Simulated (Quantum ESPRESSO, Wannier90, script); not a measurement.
# GaFe3: do exchange couplings predict the energies of magnetic orders?, part 2 of 2

Aim: exchange couplings of GaFe3 from a Wannier model, and a test of them on the energies of other orders.

Quantum ESPRESSO, Wannier90 and TB2J; PBE, plane waves, collinear spins.

So far. Step 2 (Self-consistent run): The run ends ferromagnetic, in the typed pattern. Step 7 (Couplings by TB2J, mesh 7×7×7): A run on the coarser mesh 5×5×5 gave 12.5 meV for the first shell, close to this value; farther shells can move more.

**8. Order with parallel moments +++**

Level of this step: PBE plane-wave DFT, collinear spins, PseudoDojo norm-conserving scalar-relativistic potentials (Quantum ESPRESSO).

Each order is converged on its own, with no rigid moments, to test what the couplings predict.

Contents of order.in:

```
&control
  calculation = 'scf', prefix = 'w', outdir = './tmp', pseudo_dir = './pseudo'
/
&system
  ibrav = 0, nat = 4, ntyp = 2
  ecutwfc = 77
  occupations = 'smearing', smearing = 'fd', degauss = 0.003675
  nspin = 2
  starting_magnetization(2) = 0.262
/
&electrons
  conv_thr = 1e-07, mixing_beta = 0.25, mixing_mode = 'local-TF', electron_maxstep = 100
/
CELL_PARAMETERS angstrom
 3.70100000 0.00000000 0.00000000
 0.00000000 3.70100000 0.00000000
 0.00000000 0.00000000 3.70100000
ATOMIC_SPECIES
 Ga 1.0 Ga.upf
 Fe 1.0 Fe.upf
ATOMIC_POSITIONS crystal
 Ga 0.00000000 0.00000000 0.00000000
 Fe 0.00000000 0.50000000 0.50000000
 Fe 0.50000000 0.00000000 0.50000000
 Fe 0.50000000 0.50000000 0.00000000
K_POINTS automatic
 8 8 8 0 0 0
```

Command:

```console
OMP_NUM_THREADS=1 mpirun -n 4 pw.x -nk 4 -in order.in > order.out
```

Output:

```text
[excerpt: banner, timings and solver notes left out]
[banner, memory and clock lines left out]
     bravais-lattice index     =            0
     lattice parameter (alat)  =       6.9939  a.u.
     unit-cell volume          =     342.1006 (a.u.)^3
     number of atoms/cell      =            4
     number of atomic types    =            2
     number of electrons       =        61.00
[...]
xc contribution           =    -148.64924855 Ry
     ewald contribution        =    -612.00505201 Ry
     total magnetization       =     7.13 Bohr mag/cell
     absolute magnetization    =     7.83 Bohr mag/cell
     convergence has been achieved in  10 iterations
     XML data file, charge density, pseudopotentials, collected wavefunctions
                                        0.00s GPU  (     696 calls)
                                        0.00s GPU  (     696 calls)
[key lines of the parts left out:]
!    total energy              =    -905.00692846 Ry
the Fermi energy is    16.7517 ev
```

Run time: 69 s. Hardware: 4 MPI ranks of Arm Neoverse N1, shared host; 4.5 min of CPU time.

The typed signs were kept, and the largest moment is 2.48 μB.

**9. Order antiferro q=(0,1/2,1/2) +−+−+−**

The next order is run with the same settings on a mesh of roughly like spacing.

Contents of order.in:

```
&control
  calculation = 'scf', prefix = 'w', outdir = './tmp', pseudo_dir = './pseudo'
/
&system
  ibrav = 0, nat = 8, ntyp = 3
  ecutwfc = 77
  occupations = 'smearing', smearing = 'fd', degauss = 0.003675
  nspin = 2
  starting_magnetization(2) = 0.262
  starting_magnetization(3) = -0.262
/
&electrons
  conv_thr = 1e-07, mixing_beta = 0.25, mixing_mode = 'local-TF', electron_maxstep = 100
/
CELL_PARAMETERS angstrom
 3.70100000 0.00000000 0.00000000
 0.00000000 7.40200000 0.00000000
 0.00000000 3.70100000 3.70100000
ATOMIC_SPECIES
 Ga 1.0 Ga.upf
 Fe1 1.0 Fe.upf
 Fe2 1.0 Fe.upf
ATOMIC_POSITIONS crystal
 Ga 0.00000000 0.00000000 0.00000000
 Ga 0.00000000 0.50000000 0.00000000
 Fe1 0.00000000 0.00000000 0.50000000
 Fe2 0.00000000 0.50000000 0.50000000
 Fe1 0.50000000 0.75000000 0.50000000
 Fe2 0.50000000 0.25000000 0.50000000
 Fe1 0.50000000 0.25000000 0.00000000
 Fe2 0.50000000 0.75000000 0.00000000
K_POINTS automatic
 8 8 8 0 0 0
```

Output:

```text
[excerpt: banner, timings and solver notes left out]
[banner, memory and clock lines left out]
     bravais-lattice index     =            0
     lattice parameter (alat)  =       6.9939  a.u.
     unit-cell volume          =     684.2012 (a.u.)^3
     number of atoms/cell      =            8
     number of atomic types    =            3
     number of electrons       =       122.00
[...]
xc contribution           =    -297.16913858 Ry
     ewald contribution        =   -1224.01010401 Ry
     total magnetization       =    -0.00 Bohr mag/cell
     absolute magnetization    =    14.97 Bohr mag/cell
     convergence has been achieved in  13 iterations
     XML data file, charge density, pseudopotentials, collected wavefunctions
                                        0.00s GPU  (    3302 calls)
                                        0.00s GPU  (    3302 calls)
[key lines of the parts left out:]
!    total energy              =   -1809.91709163 Ry
the Fermi energy is    16.8191 ev
```

It took 32 min on 4 MPI ranks; 2.1 h of CPU time.

The typed signs were kept, and the largest moment is 2.41 μB.

**10. Order antiferro q=(0,0,1/2) +−+−+−**

The next order is run with the same settings on a mesh of roughly like spacing.

This run holds the same structure in another cell (b 7.402 → 3.701 Å, c 5.234 → 7.402 Å, α 45.0 → 90.0°).

Contents of order.in:

```
&control
  calculation = 'scf', prefix = 'w', outdir = './tmp', pseudo_dir = './pseudo'
/
&system
  ibrav = 0, nat = 8, ntyp = 3
  ecutwfc = 77
  occupations = 'smearing', smearing = 'fd', degauss = 0.003675
  nspin = 2
  starting_magnetization(2) = 0.262
  starting_magnetization(3) = -0.262
/
&electrons
  conv_thr = 1e-07, mixing_beta = 0.25, mixing_mode = 'local-TF', electron_maxstep = 100
/
CELL_PARAMETERS angstrom
 3.70100000 0.00000000 0.00000000
 0.00000000 3.70100000 0.00000000
 0.00000000 0.00000000 7.40200000
ATOMIC_SPECIES
 Ga 1.0 Ga.upf
 Fe1 1.0 Fe.upf
 Fe2 1.0 Fe.upf
ATOMIC_POSITIONS crystal
 Ga 0.00000000 0.00000000 0.00000000
 Ga 0.00000000 0.00000000 0.50000000
 Fe1 0.00000000 0.50000000 0.25000000
 Fe2 0.00000000 0.50000000 0.75000000
 Fe1 0.50000000 0.00000000 0.25000000
 Fe2 0.50000000 0.00000000 0.75000000
 Fe1 0.50000000 0.50000000 0.00000000
 Fe2 0.50000000 0.50000000 0.50000000
K_POINTS automatic
 8 8 4 0 0 0
```

Output:

```text
[excerpt: banner, timings and solver notes left out]
[banner, memory and clock lines left out]
     bravais-lattice index     =            0
     lattice parameter (alat)  =       6.9939  a.u.
     unit-cell volume          =     684.2012 (a.u.)^3
     number of atoms/cell      =            8
     number of atomic types    =            3
     number of electrons       =       122.00
[...]
xc contribution           =    -297.24054440 Ry
     ewald contribution        =   -1224.01010401 Ry
     total magnetization       =     0.00 Bohr mag/cell
     absolute magnetization    =    15.46 Bohr mag/cell
     convergence has been achieved in  12 iterations
     XML data file, charge density, pseudopotentials, collected wavefunctions
                                        0.00s GPU  (    1137 calls)
                                        0.00s GPU  (    1137 calls)
[key lines of the parts left out:]
!    total energy              =   -1809.94963782 Ry
the Fermi energy is    16.8994 ev
```

Elapsed: 8.3 min, on 4 MPI ranks.

The typed signs were kept, and the largest moment is 2.49 μB.

**11. Prediction against energy**

With E = −Σ J e·e over ordered pairs, the couplings give each order's energy by summing J times the product of the signs. Wavevectors q are fractions of the reciprocal vectors of the primitive cell. Both columns are counted from the first order, in meV a magnetic atom.

```tsv
order	largest moment (μB)	self-consistent	from the couplings
ferro +++	2.48	0.0	0.0
antiferro q=(0,1/2,1/2) +−+−+−	2.41	219.4	185.4
antiferro q=(0,0,1/2) +−+−+−	2.49	145.6	45.4
```

**12. Summary of results**

```yaml
energy_of_antiferro_q_0_1_over_2_1_over_2_above_the_first_order: 219.4 meV self-consistent, 185.4 meV from the couplings
energy_of_antiferro_q_0_0_1_over_2_above_the_first_order: 145.6 meV self-consistent, 45.4 meV from the couplings
```

For antiferro q=(0,1/2,1/2) +−+−+− the couplings predict 185.4 meV and the self-consistent runs give 219.4 meV, a ratio of 0.85. For antiferro q=(0,0,1/2) +−+−+− the couplings predict 45.4 meV and the self-consistent runs give 145.6 meV, a ratio of 0.31. Of the orders run, ferro +++ lies lowest. Bonds that symmetry makes equal differ by up to 163 % of the largest coupling, so the Wannier model or TB2J's handling of it breaks the symmetry, and the couplings are unreliable; the predicted energies can change with the choice among symmetry-equal directions of an order. The couplings reach to 7.9 Å, describe small rotations about one state, and rest on the on-site splitting alone; TB2J also has known faults with misplaced Wannier centres. Other orders than these were not tried.

[Logs and program files are shortened in this print: banners, set-up blocks, solver, clock and traceback lines can be left out without a mark of their own.]

[Logs are printed without paths, hosts, clocks, repeated set-up lines and the standing remarks that a program may print on its own settings, such as how far it seeks lower states.]

[Hosts, paths, dates, database ids (printed as entryN), source tags and the programs' standing remarks are cut or masked in the printed files.]

[Where a cell is said to come from a database of computed structures, the database is the Materials Project.]

[Lattice constants of own cells that a recipe calls measured were typed without a cited source.]

[This study's Quantum ESPRESSO runs used version 7.5.]
